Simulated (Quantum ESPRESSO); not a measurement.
# ZnO (zincite): band edges, effective masses and transport, part 2 of 6

Aim: where do the bands of ZnO (zincite) have their extrema, how heavy are electrons and holes, and what Seebeck coefficient follows?

Quantum ESPRESSO 7.5; DFT PBEsol, scalar-relativistic, plane waves, GBRV ultrasoft pseudopotentials.

So far, gap on the ground-state mesh (eV): step 2 (a first look on a coarse mesh) 0.718.

## (3) Relaxing the structure

Band edges move by tens of meV for each per cent of volume, so cell and ions are relaxed before anything is read from the bands.

relax.in reads:

```
 &control
    calculation='vc-relax',
    prefix='x',
    outdir='./tmp',
    pseudo_dir='./pseudo',
    tprnfor=.true.,
    tstress=.true.,
    forc_conv_thr=2.0d-05,
    etot_conv_thr=1.0d-07,
    nstep=40,
 /
 &system
    ibrav=0,
    nat=4,
    ntyp=2,
    ecutwfc=45.0,
    ecutrho=270.0,
    occupations='fixed',
    nbnd=28,
 /
 &electrons
    conv_thr=1.0d-11,
    mixing_beta=0.7,
    electron_maxstep=100,
 /
 &ions
 /
 &cell
    press_conv_thr=0.1,
 /
ATOMIC_SPECIES
 Zn     65.3800  Zn.upf
 O      15.9990  O.upf
CELL_PARAMETERS angstrom
     3.249308000    0.000000000    0.000000000
    -1.624654000    2.813983273    0.000000000
     0.000000000    0.000000000    5.205709000
ATOMIC_POSITIONS crystal
 Zn     0.333333333   0.666666667   0.500000000
 Zn     0.666666667   0.333333333   0.000000000
 O      0.666666667   0.333333333   0.379010000
 O      0.333333333   0.666666667   0.879010000
K_POINTS automatic
 9 9 6 0 0 0
```

The run is started by

```bash
$ OMP_NUM_THREADS=1 mpirun -n 4 pw.x -nk 4 -in relax.in > relax.out
```

What it wrote:

```text
[banner, memory and clock lines left out]
Program PWSCF v.7.5

     Message from routine setup:
     using ibrav=0 with symmetry is DISCOURAGED, use correct ibrav instead

     G-vector sticks info

     bravais-lattice index     =            0
     lattice parameter (alat)  =       6.1403  a.u.
     unit-cell volume          =     321.2099 (a.u.)^3
     number of atoms/cell      =            4
     number of atomic types    =            2
     number of electrons       =        52.00
     number of Kohn-Sham states=           28
     kinetic-energy cutoff     =      45.0000  Ry
     charge density cutoff     =     270.0000  Ry
     scf convergence threshold =      1.0E-11
     mixing beta               =       0.7000
     number of iterations used =            8  plain     mixing
     energy convergence thresh.=      1.0E-07
     force convergence thresh. =      2.0E-05
     press convergence thresh. =      1.0E-01
     Exchange-correlation= SLA  PW   PSX  PSC
                           (   1   4  10   8   0   0   0)
     nstep                     =           40

     celldm(1)=   6.140302  celldm(2)=   0.000000  celldm(3)=   0.000000
     celldm(4)=   0.000000  celldm(5)=   0.000000  celldm(6)=   0.000000

     crystal axes: (cart. coord. in units of alat)
               a(1) = (   1.000000   0.000000   0.000000 )
               a(2) = (  -0.500000   0.866025   0.000000 )
               a(3) = (   0.000000   0.000000   1.602098 )

     reciprocal axes: (cart. coord. in units 2 pi/alat)
               b(1) = (  1.000000  0.577350 -0.000000 )
               b(2) = (  0.000000  1.154701  0.000000 )
               b(3) = (  0.000000 -0.000000  0.624182 )

     PseudoPot. # 1 for Zn read from file:
     ./pseudo/Zn.upf
     Pseudo is Ultrasoft, Zval = 20.0
     Using radial grid of  943 points,  6 beta functions with:
                l(1) =   0
                l(2) =   0
                l(3) =   1
                l(4) =   1
                l(5) =   2
                l(6) =   2
     Q(r) pseudized with  8 coefficients,  rinner =    1.100   1.100   1.100
                                                       1.100   1.100

     PseudoPot. # 2 for O  read from file:
     ./pseudo/O.upf
     Pseudo is Ultrasoft + core correction, Zval =  6.0
     Using radial grid of  737 points,  5 beta functions with:
                l(1) =   0
                l(2) =   0
                l(3) =   1
                l(4) =   1
                l(5) =   2
     Q(r) pseudized with  8 coefficients,  rinner =    0.900   0.900   0.900
                                                       0.900   0.900

     atomic species   valence    mass     pseudopotential
     Zn               20.00    65.38000     Zn( 1.00)
     O                 6.00    15.99900     O ( 1.00)

     12 Sym. Ops. (no inversion) found ( 6 have fractional translation)

   Cartesian axes

     site n.     atom                  positions (alat units)
         1        Zn     tau(   1) = (  -0.0000000   0.5773503   0.8010489  )
         2        Zn     tau(   2) = (   0.5000000   0.2886751   0.0000000  )
         3        O      tau(   3) = (   0.5000000   0.2886751   0.6072111  )
         4        O      tau(   4) = (  -0.0000000   0.5773503   1.4082599  )

     number of k points=    48
                       cart. coord. in units 2pi/alat
        k(    1) = (   0.0000000   0.0000000   0.0000000), wk =   0.0041152
        k(    2) = (   0.0000000   0.0000000   0.1040303), wk =   0.0082305
        k(    3) = (   0.0000000   0.0000000   0.2080605), wk =   0.0082305
        k(    4) = (   0.0000000   0.0000000  -0.3120908), wk =   0.0041152
        k(    5) = (   0.0000000   0.1283001   0.0000000), wk =   0.0246914
        k(    6) = (   0.0000000   0.1283001   0.1040303), wk =   0.0493827
        k(    7) = (   0.0000000   0.1283001   0.2080605), wk =   0.0493827
        k(    8) = (   0.0000000   0.1283001  -0.3120908), wk =   0.0246914
        k(    9) = (   0.0000000   0.2566001   0.0000000), wk =   0.0246914
        k(   10) = (   0.0000000   0.2566001   0.1040303), wk =   0.0493827
        k(   11) = (   0.0000000   0.2566001   0.2080605), wk =   0.0493827
        k(   12) = (   0.0000000   0.2566001  -0.3120908), wk =   0.0246914
        k(   13) = (   0.0000000   0.3849002   0.0000000), wk =   0.0246914
        k(   14) = (   0.0000000   0.3849002   0.1040303), wk =   0.0493827
        k(   15) = (   0.0000000   0.3849002   0.2080605), wk =   0.0493827
        k(   16) = (   0.0000000   0.3849002  -0.3120908), wk =   0.0246914
[...]
Dense  grid:    24045 G-vectors     FFT dimensions: (  36,  36,  54)

     Smooth grid:    13093 G-vectors     FFT dimensions: (  27,  27,  48)

     Check: negative core charge=   -0.000003

     Initial potential from superposition of free atoms

     starting charge      51.9997, renormalised to      52.0000
     Starting wfcs are   34 randomized atomic wfcs

     per-process dynamical memory:    34.5 Mb

     Self-consistent Calculation

     iteration #  1     ecut=    45.00 Ry     beta= 0.70
     Davidson diagonalization with overlap
     ethr =  1.00E-02,  avg # of iterations =  2.0

     total energy              =    -986.65896458 Ry
     estimated scf accuracy    <       0.80968518 Ry

     iteration #  2     ecut=    45.00 Ry     beta= 0.70
     Davidson diagonalization with overlap
     ethr =  1.56E-03,  avg # of iterations =  3.6

     total energy              =    -986.81074529 Ry
     estimated scf accuracy    <       1.42700527 Ry

     iteration #  3     ecut=    45.00 Ry     beta= 0.70
     Davidson diagonalization with overlap
     ethr =  1.56E-03,  avg # of iterations =  2.0

     total energy              =    -987.06969594 Ry
     estimated scf accuracy    <       0.00757658 Ry

     iteration #  4     ecut=    45.00 Ry     beta= 0.70
     Davidson diagonalization with overlap
     ethr =  1.46E-05,  avg # of iterations =  4.7

     total energy              =    -987.07271880 Ry
     estimated scf accuracy    <       0.00371737 Ry

     iteration #  5     ecut=    45.00 Ry     beta= 0.70
     Davidson diagonalization with overlap
     ethr =  7.15E-06,  avg # of iterations =  2.0

     total energy              =    -987.07308961 Ry
     estimated scf accuracy    <       0.00036947 Ry

     iteration #  6     ecut=    45.00 Ry     beta= 0.70
     Davidson diagonalization with overlap
     ethr =  7.11E-07,  avg # of iterations =  2.0

     total energy              =    -987.07313368 Ry
     estimated scf accuracy    <       0.00001039 Ry

     iteration #  7     ecut=    45.00 Ry     beta= 0.70
[...]
k(   46) = (   0.3352403   0.5806532   0.1038258), wk =   0.0164609
        k(   47) = (   0.3352403   0.5806532   0.2076516), wk =   0.0164609
        k(   48) = (   0.3352403   0.5806532  -0.3114773), wk =   0.0082305

     Dense  grid:    23787 G-vectors     FFT dimensions: (  32,  32,  54)

     Smooth grid:    12961 G-vectors     FFT dimensions: (  27,  27,  48)

     Check: negative core charge=   -0.000003

     Initial potential from superposition of free atoms

     starting charge      51.9997, renormalised to      52.0000
     Starting wfcs are   34 randomized atomic wfcs

     per-process dynamical memory:    52.1 Mb

     Self-consistent Calculation

[...]
total energy              =    -987.07323412 Ry
[...]
iteration #  7     ecut=    45.00 Ry     beta= 0.70
     Davidson diagonalization with overlap
     ethr =  1.38E-08,  avg # of iterations =  3.0

     total energy              =    -987.07323727 Ry
     estimated scf accuracy    <       0.00000477 Ry

     iteration #  8     ecut=    45.00 Ry     beta= 0.70
     Davidson diagonalization with overlap
     ethr =  9.17E-09,  avg # of iterations =  2.0

     total energy              =    -987.07323793 Ry
     estimated scf accuracy    <       0.00000008 Ry

     iteration #  9     ecut=    45.00 Ry     beta= 0.70
     Davidson diagonalization with overlap
     ethr =  1.45E-10,  avg # of iterations =  2.7

     total energy              =    -987.07323796 Ry
     estimated scf accuracy    <          7.9E-09 Ry

     iteration # 10     ecut=    45.00 Ry     beta= 0.70
     Davidson diagonalization with overlap
     ethr =  1.52E-11,  avg # of iterations =  2.0

     total energy              =    -987.07323796 Ry
     estimated scf accuracy    <          5.1E-09 Ry

     iteration # 11     ecut=    45.00 Ry     beta= 0.70
     Davidson diagonalization with overlap
     ethr =  9.83E-12,  avg # of iterations =  2.0

     total energy              =    -987.07323796 Ry
     estimated scf accuracy    <          1.7E-11 Ry

     iteration # 12     ecut=    45.00 Ry     beta= 0.70
     Davidson diagonalization with overlap
     ethr =  1.00E-13,  avg # of iterations =  2.3

     total energy              =    -987.07323796 Ry
     estimated scf accuracy    <          8.7E-12 Ry

     iteration # 13     ecut=    45.00 Ry     beta= 0.70
     Davidson diagonalization with overlap
     ethr =  1.00E-13,  avg # of iterations =  2.0

     total energy              =    -987.07323796 Ry
     estimated scf accuracy    <          3.2E-12 Ry

     iteration # 14     ecut=    45.00 Ry     beta= 0.70
     Davidson diagonalization with overlap
     ethr =  1.00E-13,  avg # of iterations =  1.0

     End of self-consistent calculation

[...]
k =-0.0000-0.0000-0.3115 (  1642 PWs)   bands (ev):

[...]
k =-0.0000 0.1290-0.3115 (  1622 PWs)   bands (ev):

[...]
k =-0.0000 0.2581 0.1038 (  1633 PWs)   bands (ev):

[...]
k =-0.0000 0.2581 0.2077 (  1624 PWs)   bands (ev):

[...]
k =-0.0000 0.2581-0.3115 (  1616 PWs)   bands (ev):

[...]
k =-0.0000 0.3871 0.0000 (  1619 PWs)   bands (ev):

[...]
k =-0.0000 0.3871 0.1038 (  1630 PWs)   bands (ev):

[...]
k =-0.0000 0.3871 0.2077 (  1623 PWs)   bands (ev):

[...]
k =-0.0000 0.3871-0.3115 (  1624 PWs)   bands (ev):

[...]
k =-0.0000 0.5161 0.0000 (  1604 PWs)   bands (ev):

[...]
k =-0.0000 0.5161 0.1038 (  1610 PWs)   bands (ev):

[...]
k =-0.0000 0.5161 0.2077 (  1618 PWs)   bands (ev):

[...]
k =-0.0000 0.5161-0.3115 (  1622 PWs)   bands (ev):

[...]
k = 0.1117 0.1936-0.3115 (  1628 PWs)   bands (ev):

[...]
k = 0.1117 0.3226-0.3115 (  1634 PWs)   bands (ev):

[...]
k = 0.1117 0.4516-0.3115 (  1618 PWs)   bands (ev):

[...]
k = 0.1117 0.5807-0.3115 (  1608 PWs)   bands (ev):

[...]
k = 0.2235 0.3871 0.1038 (  1617 PWs)   bands (ev):

[...]
k = 0.2235 0.3871 0.2077 (  1615 PWs)   bands (ev):

[...]
k = 0.2235 0.3871-0.3115 (  1610 PWs)   bands (ev):

[...]
k = 0.2235 0.5161 0.0000 (  1622 PWs)   bands (ev):

  -114.2924-114.2923 -68.6514 -68.6507 -68.6495 -68.6492 -68.6489 -68.6483
[...]
7.2295   7.4333  15.3064  16.3297

          k = 0.2235 0.5161 0.1038 (  1614 PWs)   bands (ev):

  -114.2924-114.2923 -68.6514 -68.6508 -68.6494 -68.6492 -68.6488 -68.6483
[...]
7.1910   7.4756  15.2675  16.2362

          k = 0.2235 0.5161 0.2077 (  1620 PWs)   bands (ev):

  -114.2924-114.2923 -68.6515 -68.6512 -68.6492 -68.6491 -68.6487 -68.6484
[...]
7.1357   7.6126  15.2838  15.9437

          k = 0.2235 0.5161-0.3115 (  1616 PWs)   bands (ev):

  -114.2924-114.2924 -68.6513 -68.6513 -68.6491 -68.6491 -68.6486 -68.6486
[...]
7.5138   7.5138  15.5366  15.5366

          k = 0.3352 0.5807 0.0000 (  1632 PWs)   bands (ev):

  -114.2924-114.2924 -68.6511 -68.6511 -68.6494 -68.6492 -68.6492 -68.6485
    -8.3509  -8.3509   2.9818   3.3885   3.3885   3.7213   4.0281   4.0281
     4.1705   4.3153   4.3318   4.3318   5.0121   5.2590   5.2590   6.8541
     6.8541   7.0463  16.5247  16.5247

          k = 0.3352 0.5807 0.1038 (  1614 PWs)   bands (ev):

  -114.2924-114.2924 -68.6511 -68.6511 -68.6493 -68.6491 -68.6491 -68.6485
    -8.3481  -8.3481   3.0095   3.2826   3.2826   3.6169   3.9157   3.9157
     4.1900   4.3077   4.5021   4.5021   5.1791   5.2124   5.2124   6.9107
     7.0293   7.0293  16.5551  16.5551

          k = 0.3352 0.5807 0.2077 (  1611 PWs)   bands (ev):

  -114.2924-114.2924 -68.6513 -68.6513 -68.6491 -68.6489 -68.6489 -68.6487
    -8.3425  -8.3425   3.0831   3.0831   3.0927   3.4171   3.8355   3.8355
     4.2226   4.2865   4.7065   4.7065   5.1192   5.1192   5.5785   6.5507
     7.3672   7.3672  16.6574  16.6575

          k = 0.3352 0.5807-0.3115 (  1596 PWs)   bands (ev):

  -114.2923-114.2923 -68.6513 -68.6513 -68.6488 -68.6488 -68.6488 -68.6488
    -8.3396  -8.3396   2.9921   2.9921   3.2312   3.2312   3.8147   3.8147
     4.2562   4.2562   4.8007   4.8007   5.0605   5.0605   6.0708   6.0708
     7.5329   7.5329  16.7070  16.7070

     highest occupied, lowest unoccupied level (ev):     8.8212    9.5428

!    total energy              =    -987.07323796 Ry
     estimated scf accuracy    <          1.2E-14 Ry

     The total energy is the sum of the following terms:
     one-electron contribution =    -802.83024026 Ry
     hartree contribution      =     422.89581752 Ry
     xc contribution           =     -98.08291840 Ry
     ewald contribution        =    -509.05589682 Ry

     convergence has been achieved in  14 iterations

     Forces acting on atoms (cartesian axes, Ry/au):

     atom    1 type  1   force =    -0.00000000   -0.00000000   -0.00000044
     atom    2 type  1   force =    -0.00000000    0.00000000   -0.00000044
     atom    3 type  2   force =     0.00000000   -0.00000000    0.00000044
     atom    4 type  2   force =    -0.00000000    0.00000000    0.00000044

     Total force =     0.000001     Total SCF correction =     0.000000

     Computing stress (Cartesian axis) and pressure

          total   stress  (Ry/bohr**3)                   (kbar)     P=        0.31
   0.00000264  -0.00000000   0.00000000            0.39       -0.00        0.00
   0.00000000   0.00000264   0.00000000            0.00        0.39        0.00
   0.00000000   0.00000000   0.00000106            0.00        0.00        0.16

     XML data file, charge density, pseudopotentials, collected wavefunctions
```

Run time: 94 s. Hardware: 4 MPI ranks of Arm Neoverse V2, shared host; peak memory 0.09 GiB; 6.2 min of CPU time.

The steps of the relaxation:

| step | energy less that of the first step (eV) | largest force (eV/Å) | volume (Å³) |
| --- | --- | --- | --- |
| 1 | 0.0000 | 0.0645 | 47.60 |
| 2 | -0.0026 | 0.0227 | 47.28 |
| 3 | -0.0030 | 0.0061 | 47.13 |
| 4 | -0.0030 | 0.0080 | 47.14 |
| 5 | -0.0031 | 0.0091 | 47.15 |
| 6 | -0.0031 | 0.0086 | 47.16 |
| 7 | -0.0031 | 0.0054 | 47.17 |
| 8 | -0.0031 | 0.0019 | 47.16 |
| 9 | -0.0031 | 0.0001 | 47.15 |
| 10 | -0.0031 | 0.0000 | 47.15 |
| 11 | -0.0013 | 0.0000 | 47.15 |

| conventional cell, symmetrised | before | after | change |
| --- | --- | --- | --- |
| a (Å) | 3.249 | 3.231 | -0.6 % |
| b (Å) | 3.249 | 3.231 | -0.6 % |
| c (Å) | 5.206 | 5.216 | +0.2 % |
| volume (Å³/atom) | 11.90 | 11.79 | -0.9 % |

Numbers from this step:

| Item | Value |
| --- | --- |
| free energy | -13429.8156 eV |
| energy per atom | -3357.4539 eV |
| volume per atom | 11.79 Å³ |
| pressure | 0.03133 GPa |
| gap on the ground-state mesh | 0.7216 eV |

The relaxation ends with a largest force of 1.1e-5 eV/Å.

[end of part 2 of 6]

[Launcher and loader lines and one remark on files are left out of these logs.]

[Logs are printed without paths, hosts, clocks, repeated set-up lines and the standing remarks that a program may print on its own settings, such as how far it seeks lower states.]

[Hosts, paths, dates, database ids (printed as entryN), source tags and the programs' standing remarks are cut or masked in the printed files.]
